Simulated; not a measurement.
# TiO2 (Anatase): the gap up the ladder of methods, part 2 of 3

What gap does each level of theory give for TiO2 (Anatase), and in what time?

Density functionals, hybrids and G0W0, plane waves, PAW. Known limits of the many-body steps: finite bands, screening cutoff and k mesh; no spin-orbit coupling in G0W0.

So far. Step 4 (r2SCAN on the 8×8×8 mesh): Over mesh and listed points the gap is 2.506 eV, from k = (0.000, 0.000, 0.450) to k = Γ. The least direct gap found is 2.859 eV, at k = (0.250, 0.250, -0.250). On the 8×8×8 mesh alone the same run gives 2.551 eV, so that mesh misses an edge of r2SCAN: 2.551 − 2.506 = +0.045 eV. r2SCAN against PBE: 2.506 − 2.124 = +0.382 eV. The runs also differ in plane-wave cutoff (420 eV and 500 eV), so how much of this comes from the functional alone is not known.

In doubt: masses and optical values from hybrid runs of this build are listed as unsure (step 9), which bears on the screening that GW takes from such a start.

### 6. PBE0 on the 6×6×6 mesh

PBE0 mixes in a quarter of exact exchange at all distances.

This step: DFT, PBE0, plane waves, PAW.

File input.yaml:

```yaml
crystal:
  lattice:
    - [-1.8921, 1.8921, 4.7573]
    - [1.8921, -1.8921, 4.7573]
    - [1.8921, 1.8921, -4.7573]
  atoms:
    - { symbol: Ti, position: [0.0, 0.0, 0.0] }
    - { symbol: Ti, position: [0.75, 0.25, 0.5] }
    - { symbol: O, position: [0.2081, 0.2081, 0.0] }
    - { symbol: O, position: [0.9581, 0.4581, 0.5] }
    - { symbol: O, position: [0.5419, 0.0419, 0.5] }
    - { symbol: O, position: [0.7919, 0.7919, 0.0] }
kpoints:
  mp_grid: { grid: [6, 6, 6] }
  band_path:
    path:
      - [0.0, 0.0, 0.0]
      - [0.0, 0.0, 0.5]
      - [0.25, 0.25, 0.25]
      - [0.0, 0.5, 0.0]
      - [0.5, 0.5, -0.5]
      - [0.28954641, 0.71045359, -0.28954641]
      - [-0.28954641, 0.28954641, 0.28954641]
      - [-0.07909283, 0.07909283, 0.5]
      - [0.0, 0.0, 0.45]
      - [0.25, 0.25, -0.25]
    npoints: 1
hamiltonian:
  xc: pbe0
  pseudopotentials: { kind: paw, paw: { folder: "./paw" } }
scf:
  occupations: { method: fixed }
  n_extra_bands: 6
output:
  eigenvalues: true
  write_density: true
  write_potential: true
  elf: true
  volumetric_format: npy
```

Launch:

```
> dft run input.yaml --threads 3 --pin off --max-ram 92160MiB --backend cuda --events-out ev --progress --plain --runs-dir out --devices 1 --max-vram 13GiB
```

Numbers of over 12 decimals in the logs are rounded to 6 here.

Log:

```text
[...]
GPUs: using 1 of 1 available (devices: 1).
[...]
GPU FFT provider: cuFFT
GPU libraries: cuBLAS 13.8.2, cuFFT 12.4.0, cuSOLVER 12.3.4
Crystal: 6 atoms, lattice volume = 68.125 Å³
Basis set: ecut = 420 eV, 1315 PW (Γ)
Bands: 30, of which v1, the nominal top of the filled ones, is band 24 counted from 1 (23 counted from 0)
Symmetry: 16 space group operations
[...]
k-points: 30 of 216
[...]
Fermi energy:    5.819000 eV
[...]
--- Band table (eV; the first three rows and the last of 30) ---
  k-point 0: bands = [... 20 lower, 5.0715, 5.0715, 5.3774, 5.3774, 10.2286, 11.1152, 12.3389, 12.3389, ... 2 higher]
  k-point 1: bands = [... 20 lower, 4.3998, 4.6197, 5.1471, 5.5940, 11.2251, 11.2475, 11.4735, 12.0061, ... 2 higher]
  k-point 2: bands = [... 20 lower, 3.5659, 4.8456, 5.2185, 5.7537, 11.3333, 11.5582, 11.8132, 12.1670, ... 2 higher]
  k-point 29: bands = [... 20 lower, 4.4625, 4.4625, 5.7531, 5.7531, 10.6569, 10.6569, 12.1799, 12.1799, ... 2 higher]
[key lines of the parts left out:]
Free energy (F): -7276.830041 eV
```

Run time: 43 s. Hardware: 1 × NVIDIA H100 80GB HBM3 (shared by 6 runs) with 3 threads of AMD EPYC 7R13 (Zen 3), shared host; peak memory 1.8 GiB.

Numbers from this step:

```yaml
gap: 4.358 eV
valence_top_at: k = (0.000, 0.000, 0.450)
conduction_bottom_at: Γ
least_direct_gap: 4.717 eV
exact_exchange_fraction: 0.25
```

Over mesh and listed points the gap is 4.358 eV, from k = (0.000, 0.000, 0.450) to k = Γ. The least direct gap found is 4.717 eV, at k = (0.250, 0.250, -0.250). On the 6×6×6 mesh alone the same run gives 4.410 eV, so that mesh misses an edge of PBE0: 4.410 − 4.358 = +0.052 eV. PBE0 against HSE06: 4.358 − 3.615 = +0.743 eV, with the same mesh, files and cutoff, and both edges at the same k points.

### 7. DDH-PBE0 on the 6×6×6 mesh

The input asks for a share of exact exchange of one over the crystal's ε∞, which the program works out first.

This step: DFT, dielectric-dependent PBE0 (fraction 1/eps_inf of PBE), plane waves, PAW.

input.yaml: that of step 6 with these lines changed.

```diff
@@ -12,2 +12,3 @@
     - { symbol: O, position: [0.7919, 0.7919, 0.0] }
+  host: atoms
 kpoints:
@@ -28,3 +29,6 @@
 hamiltonian:
-  xc: pbe0
+  xc:
+    exchange: pbe
+    correlation: pbe
+    exx: { coeff: inverse_dielectric }
   pseudopotentials: { kind: paw, paw: { folder: "./paw" } }
```

Log:

```text
[...]
the fraction of exact exchange is that of a crystal of Ti2O4
GPUs: using 1 of 1 available (devices: 1).
[...]
a weight of exact exchange comes from the crystal, and the text's number only plans the run
Solving k-mesh 4×4×4 for the fraction of exact exchange
[...]
Fermi energy:    6.385645 eV
[...]
--- Band table (eV; the first three rows and the last of 30) ---
  k-point 0: bands = [... 20 lower, 5.6456, 5.6456, 5.9527, 5.9527, 9.8705, 10.7022, 11.9004, 11.9004, ... 2 higher]
  k-point 1: bands = [... 20 lower, 5.0108, 5.2134, 5.7363, 6.1650, 10.8093, 10.8652, 11.0806, 11.5787, ... 2 higher]
  k-point 2: bands = [... 20 lower, 4.2129, 5.4347, 5.8057, 6.3205, 10.9198, 11.1617, 11.3800, 11.7272, ... 2 higher]
  k-point 29: bands = [... 20 lower, 5.0804, 5.0804, 6.3156, 6.3156, 10.2724, 10.2724, 11.7127, 11.7127, ... 2 higher]
[key lines of the parts left out:]
Free energy (F): -7276.991858 eV
```

Run time: 63 s. Hardware: 1 × NVIDIA H100 80GB HBM3 (shared by 6 runs) with 3 threads; peak memory 2 GiB.

This step gave:

| Quantity | Value |
| --- | --- |
| gap | 3.435 eV |
| valence top at | k = (0.000, 0.000, 0.450) |
| conduction bottom at | Γ |
| least direct gap | 3.786 eV |
| exact-exchange fraction | 0.1513 |

Over mesh and listed points the gap is 3.435 eV, from k = (0.000, 0.000, 0.450) to k = Γ. The least direct gap found is 3.786 eV, at k = (0.250, 0.250, -0.250). On the 6×6×6 mesh alone the same run gives 3.485 eV, so that mesh misses an edge of DDH-PBE0: 3.485 − 3.435 = +0.050 eV. DDH-PBE0 against PBE0: 3.435 − 4.358 = −0.923 eV, with the same mesh, files and cutoff, and both edges at the same k points.

### 8. G0W0@PBE, 6×6×6 mesh, 539 empty bands, screening to 230 eV

G0W0 replaces the xc potential by a self-energy built once from the orbitals of the start. Levels are corrected in the window of bands that the input names, at points of the mesh.

This step: G0W0 on PBE, plane waves, PAW.

File input.yaml:

```yaml
crystal:
  lattice:
    - [-1.8921, 1.8921, 4.7573]
    - [1.8921, -1.8921, 4.7573]
    - [1.8921, 1.8921, -4.7573]
  atoms:
    - { symbol: Ti, position: [0.0, 0.0, 0.0] }
    - { symbol: Ti, position: [0.75, 0.25, 0.5] }
    - { symbol: O, position: [0.2081, 0.2081, 0.0] }
    - { symbol: O, position: [0.9581, 0.4581, 0.5] }
    - { symbol: O, position: [0.5419, 0.0419, 0.5] }
    - { symbol: O, position: [0.7919, 0.7919, 0.0] }
kpoints:
  mp_grid: { grid: [6, 6, 6] }
hamiltonian:
  xc: pbe
  pseudopotentials: { kind: paw, paw: { folder: "./paw" } }
scf:
  occupations: { method: fixed }
gw:
  n_empty_bands: 539
  ecut_chi: 230.0
  qp_bands: [v2, c2]
  qp_kpoints: band_edges
  screening: { model: contour_deformation }
```

Log:

```text
GPUs: using 1 of 1 available (devices: 1).
[...]
GPU FFT provider: cuFFT
GPU libraries: cuBLAS 13.8.2, cuFFT 12.4.0, cuSOLVER 12.3.4
Crystal: 6 atoms, lattice volume = 68.125 Å³
Basis set: ecut = 420 eV, 1315 PW (Γ)
Bands: 30, of which v1, the nominal top of the filled ones, is band 24 counted from 1 (23 counted from 0)
Symmetry: 16 space group operations
[...]
k-points: 30 of 216
[...]
1    26     10.3299   -14.3026    -6.6300   -21.9284  0.7073    11.3486    11.3258  root
[...]
29    23      7.1396   -26.1480     4.2902   -21.3832  0.7100     6.6605     6.6650  root
    29    24      7.1396   -26.1480     4.2902   -21.3832  0.7100     6.6605     6.6650  root
    29    25      9.7448   -13.2315    -7.1070   -21.4122  0.7183    10.8436    10.8186  root
    29    26      9.7448   -13.2315    -7.1070   -21.4122  0.7183    10.8436    10.8186  root
[key lines of the parts left out:]
SCF converged after 8 iterations
Free energy (F): -7277.486360 eV
Fermi energy:    7.218375 eV
```

Elapsed: 1.7 min, on 1 × NVIDIA H100 80GB HBM3 (shared by 6 runs) with 3 threads; peak memory 3.1 GiB; 2.9 min of CPU time.

Numbers from this step:

```
bands summed                                    : 563
RPA ε∞ on this mesh (eigenvalues)               : 5.992, 6.546, 6.546
plane waves in the screening matrix             : 559
G0W0 gap over the corrected points              : 3.661 eV
k of the valence top                            : 0, 0, -0.5
k of the conduction bottom                      : 0, 0, 0
starting gap on the mesh                        : 2.170 eV
Z at the valence top                            : 0.7038
Z at the conduction bottom                      : 0.7278
least direct G0W0 gap over the corrected points : 3.997 eV
```

Over 24 of 30 irreducible mesh points the G0W0 gap is 3.661 eV, from k = (0.000, 0.000, -0.500) to k = Γ. The PBE gap of this run on the mesh is 2.170 eV. The two states that bound the G0W0 gap lie that far apart at the start, so the correction of the gap is 3.661 − 2.170 = +1.491 eV.

### 9. G0W0@HSE06, 6×6×6 mesh, 539 empty bands, screening to 230 eV

This step: G0W0 on HSE06, plane waves, PAW.

input.yaml: that of step 8 with these lines changed.

```diff
@@ -15,3 +15,3 @@
 hamiltonian:
-  xc: pbe
+  xc: hse06
   pseudopotentials: { kind: paw, paw: { folder: "./paw" } }
```

Log:

```text
GPUs: using 1 of 1 available (devices: 1).
[...]
GPU FFT provider: cuFFT
GPU libraries: cuBLAS 13.8.2, cuFFT 12.4.0, cuSOLVER 12.3.4
Crystal: 6 atoms, lattice volume = 68.125 Å³
Basis set: ecut = 420 eV, 1315 PW (Γ)
Bands: 30, of which v1, the nominal top of the filled ones, is band 24 counted from 1 (23 counted from 0)
Symmetry: 16 space group operations
[...]
k-points: 30 of 216
[...]
1    25     10.8547   -12.7987    -6.9590   -20.2467  0.7534    11.3473    11.3438  root
     1    26     10.8778   -13.5150    -6.2422   -20.2468  0.7557    11.3708    11.3675  root
[...]
29    23      6.1372   -26.2602     3.9120   -22.4210  0.7571     6.2099     6.2100  root
    29    24      6.1372   -26.2602     3.9120   -22.4210  0.7571     6.2099     6.2100  root
    29    25     10.2961   -12.6018    -6.5686   -19.6593  0.7632    10.7882    10.7850  root
    29    26     10.2961   -12.6018    -6.5686   -19.6593  0.7632    10.7882    10.7850  root
[key lines of the parts left out:]
Free energy (F): -7276.009878 eV
Fermi energy:    6.213199 eV
```

Run time: 5 min. Hardware: 1 × NVIDIA H100 80GB HBM3 (shared by 6 runs) with 3 threads; peak memory 3.6 GiB.

This step gave:

```yaml
bands_summed: 563
rpa_eps_infinity_on_this_mesh_eigenvalues: 4.408, 4.639, 4.639
plane_waves_in_the_screening_matrix: 559
g0w0_gap_over_the_corrected_points: 4.059 eV
k_of_the_valence_top: 0, 0, -0.5
k_of_the_conduction_bottom: 0, 0, 0
starting_gap_on_the_mesh: 3.666 eV
z_at_the_valence_top: 0.7521
z_at_the_conduction_bottom: 0.7715
least_direct_g0w0_gap_over_the_corrected_points: 4.413 eV
```

Over 21 of 30 irreducible mesh points the G0W0 gap is 4.059 eV, from k = (0.000, 0.000, -0.500) to k = Γ. The HSE06 gap of this run on the mesh is 3.666 eV. The two states that bound the G0W0 gap lie that far apart at the start, so the correction of the gap is 4.059 − 3.666 = +0.393 eV. G0W0@HSE06 against G0W0@PBE with 563 bands: 4.059 − 3.661 = +0.398 eV, with the same mesh, files and cutoffs, and both edges at the same k points.

### 10. G0W0@LDA, 6×6×6 mesh, 539 empty bands, screening to 230 eV

This step: G0W0 on LDA, plane waves, PAW.

input.yaml: that of step 9 with these lines changed.

```diff
@@ -15,3 +15,3 @@
 hamiltonian:
-  xc: hse06
+  xc: lda
   pseudopotentials: { kind: paw, paw: { folder: "./paw" } }
```

Log:

```text
[...]
GPUs: using 1 of 1 available (devices: 1).
[...]
GPU FFT provider: cuFFT
GPU libraries: cuBLAS 13.8.2, cuFFT 12.4.0, cuSOLVER 12.3.4
Crystal: 6 atoms, lattice volume = 68.125 Å³
Basis set: ecut = 420 eV, 1315 PW (Γ)
Bands: 30, of which v1, the nominal top of the filled ones, is band 24 counted from 1 (23 counted from 0)
Symmetry: 16 space group operations
[...]
k-points: 30 of 216
[...]
1    26      9.8808   -14.3182    -6.6731   -22.2089  0.7077    11.1344    11.0984  root
[...]
29    23      6.7584   -26.0557     4.1957   -21.5070  0.7093     6.4030     6.4054  root
    29    24      6.7584   -26.0557     4.1957   -21.5070  0.7093     6.4030     6.4054  root
    29    25      9.2733   -13.2153    -7.1790   -21.7367  0.7193    10.6572    10.6159  root
    29    26      9.2733   -13.2153    -7.1790   -21.7367  0.7193    10.6572    10.6159  root
[key lines of the parts left out:]
SCF converged after 9 iterations
Free energy (F): -7130.444304 eV
Fermi energy:    6.839437 eV
```

Run time: 2.7 min. Hardware: 1 × NVIDIA H100 80GB HBM3 (shared by 6 runs) with 3 threads; peak memory 2.9 GiB; 4.8 min of CPU time.

Numbers from this step:

```yaml
bands_summed: 563
rpa_eps_infinity_on_this_mesh_eigenvalues: 6.197, 6.773, 6.773
plane_waves_in_the_screening_matrix: 559
g0w0_gap_over_the_corrected_points: 3.714 eV
k_of_the_valence_top: 0, 0, -0.5
k_of_the_conduction_bottom: 0, 0, 0
starting_gap_on_the_mesh: 2.064 eV
z_at_the_valence_top: 0.7033
z_at_the_conduction_bottom: 0.7290
least_direct_g0w0_gap_over_the_corrected_points: 4.054 eV
```

Over 23 of 30 irreducible mesh points the G0W0 gap is 3.714 eV, from k = (0.000, 0.000, -0.500) to k = Γ. The LDA gap of this run on the mesh is 2.064 eV. The two states that bound the G0W0 gap lie that far apart at the start, so the correction of the gap is 3.714 − 2.064 = +1.650 eV. G0W0@LDA against G0W0@HSE06 with 563 bands: 3.714 − 4.059 = −0.345 eV, with the same mesh, files and cutoffs, and both edges at the same k points. The program's warnings for this run: pseudo functional mismatch.

(Part 2 of 3 ends here.)

[Paths, hosts, dates, memory and timing lines, banners, echoed tables and standing remarks are left out of the program output.]

[Logs are printed without paths, hosts, clocks, repeated set-up lines and the standing remarks that a program may print on its own settings, such as how far it seeks lower states.]

[Runs of the session that timed out or met a known fault of the program may be left out.]

[Cells called generated may have been cut or substituted from an entry of the Crystallography Open Database or the Materials Project.]

[Hosts, paths, dates, database ids (printed as entryN), source tags and the programs' standing remarks are cut or masked in the printed files.]

[Where an RPA ε∞ is given, it is that of the G0W0 mesh and is not shown converged in it. Names of k-points follow the symmetry that the program found, which can be lower than the space group named. Band edges on a path are those of the sampled points; other points can move an edge, and change direct to indirect where valleys lie close.]

[Hybrid gaps are those of their k-mesh and are not shown converged in it.]
